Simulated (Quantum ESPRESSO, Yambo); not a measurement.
# Si3NiP4 (I-42m): G0W0 in Yambo against the bands, part 2 of 2

Wanted: the cheapest bands that holds the gap of Si3NiP4 (I-42m).

Yambo 5.3.0; LDA and many-body steps on it, plane waves. Known limits of the many-body steps: not at the basis limit; no spin polarisation; d states lean on the start.

So far. Step 2 (40 bands): The gap on the mesh goes from 0.30 eV to 0.76 eV, a correction of +0.46 eV. Step 3 (58 bands): Against the run before, the gap moves by −0.120 eV.

**4. 92 bands**

Level of this step: G0W0 on LDA, plane waves, norm-conserving pseudopotentials (Yambo).

gw3.in

```
HF_and_locXC
gw0
dyson
ppa
em1d
rim_cut
RandQpts= 1000000
RandGvec= 1 RL
EXXRLvcs= 90 Ry
VXCRLvcs= 360 Ry
Chimod= "HARTREE"
% BndsRnXp
 1 | 92 |
%
NGsBlkXp= 5.5 Ry
% LongDrXp
 1 | 1 | 1 |
%
% GbndRnge
 1 | 92 |
%
DysSolver= "n"
ExtendOut
PPAPntXp= 27.21138 eV
% QPkrange
 1 | 1 | 24 | 27 |
 13 | 13 | 24 | 27 |
%
```

Started as:

```
$ OMP_NUM_THREADS=2 mpirun -n 4 yambo -F gw3.in -J gw3 -C gw3 > gw3.log
```

The program printed:

```text
 Yambo, version 5.3.0

 [02] CORE Variables Setup
 =========================

  [... cell, symmetries and grids as in the set-up ...]

  [02.05] Energies & Occupations
  ==============================

  [X] === General ===
  [X] Electronic Temperature                        :  0.000000  0.000000 [eV K]
  [X] Bosonic    Temperature                        :  0.000000  0.000000 [eV K]
  [X] Finite Temperature mode                       : no
  [X] El. density                                   :  0.36291E+24 [cm-3]
[...]
Sx RL components                                 :  13417

   QP @ state[ 1 ] K range                          :  1  1
   QP @ state[ 1 ] b range                          :  24  27
   QP @ state[ 2 ] K range                          :  13  13
   QP @ state[ 2 ] b range                          :  24  27
   GF energies kind                                 : Slater exchange(X)+Perdew & Wang(C)
   GF WF`s kind                                     : Slater exchange(X)+Perdew & Wang(C)
   Xs energies kind                                 : Slater exchange(X)+Perdew & Wang(C)
   Xs WF`s kind                                     : Slater exchange(X)+Perdew & Wang(C)

 [11] Game Over & Game summary
```

This step gave:

| Quantity | Value |
| --- | --- |
| G0W0 gap on the points computed | 0.5304 eV |
| starting gap on the mesh | 0.2999 eV |
| k of the valence top | 0, 0, 0 |
| k of the conduction bottom | -0.5, -0.5, -0.5 |
| least direct G0W0 gap on the computed points | 0.7492 eV |

Against the run before, the gap moves by −0.107 eV.

**5. 149 bands**

gw4.in, as its differences from gw3.in of step 4:

```diff
@@ -12,3 +12,3 @@
 % BndsRnXp
- 1 | 92 |
+ 1 | 149 |
 %
@@ -19,3 +19,3 @@
 % GbndRnge
- 1 | 92 |
+ 1 | 149 |
 %
```

Started as:

```
$ OMP_NUM_THREADS=2 mpirun -n 4 yambo -F gw4.in -J gw4 -C gw4 > gw4.log
```

The program printed:

```text
 Yambo, version 5.3.0

 [02] CORE Variables Setup
 =========================

  [... cell, symmetries and grids as in the set-up ...]

  [02.05] Energies & Occupations
  ==============================

  [X] === General ===
  [X] Electronic Temperature                        :  0.000000  0.000000 [eV K]
  [X] Bosonic    Temperature                        :  0.000000  0.000000 [eV K]
  [X] Finite Temperature mode                       : no
  [X] El. density                                   :  0.36291E+24 [cm-3]
[...]
Sx RL components                                 :  13417

   QP @ state[ 1 ] K range                          :  1  1
   QP @ state[ 1 ] b range                          :  24  27
   QP @ state[ 2 ] K range                          :  13  13
   QP @ state[ 2 ] b range                          :  24  27
   GF energies kind                                 : Slater exchange(X)+Perdew & Wang(C)
   GF WF`s kind                                     : Slater exchange(X)+Perdew & Wang(C)
   Xs energies kind                                 : Slater exchange(X)+Perdew & Wang(C)
   Xs WF`s kind                                     : Slater exchange(X)+Perdew & Wang(C)

 [11] Game Over & Game summary
```

This step gave:

```
G0W0 gap on the points computed              : 0.4904 eV
starting gap on the mesh                     : 0.2999 eV
k of the valence top                         : 0, 0, 0
k of the conduction bottom                   : -0.5, -0.5, -0.5
least direct G0W0 gap on the computed points : 0.7651 eV
```

Against the run before, the gap moves by −0.040 eV.

**6. 216 bands**

gw5.in, as its differences from gw4.in of step 5:

```diff
@@ -12,3 +12,3 @@
 % BndsRnXp
- 1 | 149 |
+ 1 | 216 |
 %
@@ -19,3 +19,3 @@
 % GbndRnge
- 1 | 149 |
+ 1 | 216 |
 %
```

Started as:

```
$ OMP_NUM_THREADS=2 mpirun -n 4 yambo -F gw5.in -J gw5 -C gw5 > gw5.log
```

The program printed:

```text
 Yambo, version 5.3.0

 [02] CORE Variables Setup
 =========================

  [... cell, symmetries and grids as in the set-up ...]

  [02.05] Energies & Occupations
  ==============================

  [X] === General ===
  [X] Electronic Temperature                        :  0.000000  0.000000 [eV K]
  [X] Bosonic    Temperature                        :  0.000000  0.000000 [eV K]
  [X] Finite Temperature mode                       : no
  [X] El. density                                   :  0.36291E+24 [cm-3]
[...]
Sx RL components                                 :  13417

   QP @ state[ 1 ] K range                          :  1  1
   QP @ state[ 1 ] b range                          :  24  27
   QP @ state[ 2 ] K range                          :  13  13
   QP @ state[ 2 ] b range                          :  24  27
   GF energies kind                                 : Slater exchange(X)+Perdew & Wang(C)
   GF WF`s kind                                     : Slater exchange(X)+Perdew & Wang(C)
   Xs energies kind                                 : Slater exchange(X)+Perdew & Wang(C)
   Xs WF`s kind                                     : Slater exchange(X)+Perdew & Wang(C)

 [11] Game Over & Game summary
```

This step gave:

* G0W0 gap on the points computed: 0.4771 eV
* starting gap on the mesh: 0.2999 eV
* k of the valence top: 0, 0, 0
* k of the conduction bottom: -0.5, -0.5, -0.5
* least direct G0W0 gap on the computed points: 0.7695 eV

Against the run before, the gap moves by −0.013 eV.

**7. Side by side**

```
      run   mesh  bands  screening cutoff (eV)  DFT gap (eV)  gap on the mesh (eV)  direct (eV)
 40 bands  4×4×4     40                   74.8         0.300                 0.758        0.808
 58 bands  4×4×4     58                   74.8         0.300                 0.637        0.751
 92 bands  4×4×4     92                   74.8         0.300                 0.530        0.749
149 bands  4×4×4    149                   74.8         0.300                 0.490        0.765
216 bands  4×4×4    216                   74.8         0.300                 0.477        0.769
```

**8. Outcome**

```yaml
40_bands: 0.758 eV
58_bands: 0.637 eV
92_bands: 0.530 eV
149_bands: 0.490 eV
216_bands: 0.477 eV
known_limits: not at the basis limit; no spin polarisation; d states lean on the start
```

The setting moved: bands. From 40 bands to 216 bands the gap moves by −0.28 eV. The last step still moves it by −0.013 eV. Bands and screening cutoff are coupled, so a series along one setting does not show full convergence. Bands and cutoff are finite, so the gap is not at the basis limit. The miss can reach some tenths of an eV and take either sign; the mesh is an error of its own. In the G0W0 runs levels were corrected at 2 k points alone, so a gap called «on the mesh» is the least over those, and an edge elsewhere would be missed. The runs have no spin polarisation. For a closed low-spin shell that is the natural state; where a d or f shell is open it is a constraint, and the gap is then not the crystal's own. With d states at the gap, one-shot GW leans hard on its start.

[Paths, hosts, dates, memory and timing lines, banners, echoed tables and standing remarks are left out of the program output.]

[Logs are printed without paths, hosts, clocks, repeated set-up lines and the standing remarks that a program may print on its own settings, such as how far it seeks lower states.]

[Runs of the session that timed out or met a known fault of the program may be left out.]

[Hosts, paths, dates, database ids (printed as entryN), source tags and the programs' standing remarks are cut or masked in the printed files.]

[This study's Quantum ESPRESSO runs used version 7.5.]
